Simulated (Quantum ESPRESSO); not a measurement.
## CaO (Lime): pressure against volume, fitted and tested on a withheld row

System: CaO (Lime), 1 Ca and 1 O in the cell, space group Fm-3m. From the study “CaO (Lime): phonon deformation potentials, worked out”.

Method: DFT PBE, scalar-relativistic, plane waves, PseudoDojo norm-conserving pseudopotentials (Quantum ESPRESSO 7.5). Settings shared by all rows: cutoff 92 Ry, 8×8×8 k-mesh, fixed occupations, SCF threshold 1.00e-12 Ry.

Each row is one run; the cell is scaled evenly and the fractional positions agree within 0.0002.

Computed values, one withheld (times on 4 MPI ranks of Intel Xeon Platinum 8488C (Sapphire Rapids), shared host):

```
volume (Å³/atom)  pressure (GPa)   time
          13.212            7.47  6.1 s
          13.634               ?  5.8 s
          14.055            0.00  6.1 s
          14.477           -2.92  5.4 s
          14.899           -5.42  7.5 s
```

Choose a law, fit it, and give the withheld pressure (volume = 13.634 Å³/atom).

**Law.** The bulk modulus is B = −dP/d ln V, and it changes with volume, so the pressure is fitted as a parabola in u = ln(V/14.055). In symbols, P = c0 + c1 u + c2 u², with pressure in GPa.

**Fit.** Least squares on 4 rows gives c0 = 0.011338, c1 = -106.391 and c2 = 229.055.

```csv
volume (Å³/atom),u,computed,fit,computed − fit
13.212,-0.061853,7.47,7.468,0.002
14.055,0,0.00,0.011,-0.011
14.477,0.029583,-2.92,-2.936,0.016
14.899,0.058316,-5.42,-5.414,-0.006
```

At V = 14.055, where u = 0, the slope gives B = −dP/d ln V = 106 GPa. The fit crosses zero pressure at u = 1.1e-4, V = 14.06 Å³/atom.

**Prediction.** At volume = 13.634 Å³/atom, u = -0.030412, so the law predicts 3.459 GPa. The computed value is 3.44 GPa, 0.019 below the prediction (0.5 % of it). The row lies between fitted rows, so this is an interpolation.

[Host names and launcher messages were left out of these logs when they were recorded.]

[Logs are printed without paths, hosts, clocks, repeated set-up lines and the standing remarks that a program may print on its own settings, such as how far it seeks lower states.]

[Hosts, paths, dates, database ids (printed as entryN), source tags and the programs' standing remarks are cut or masked in the printed files.]
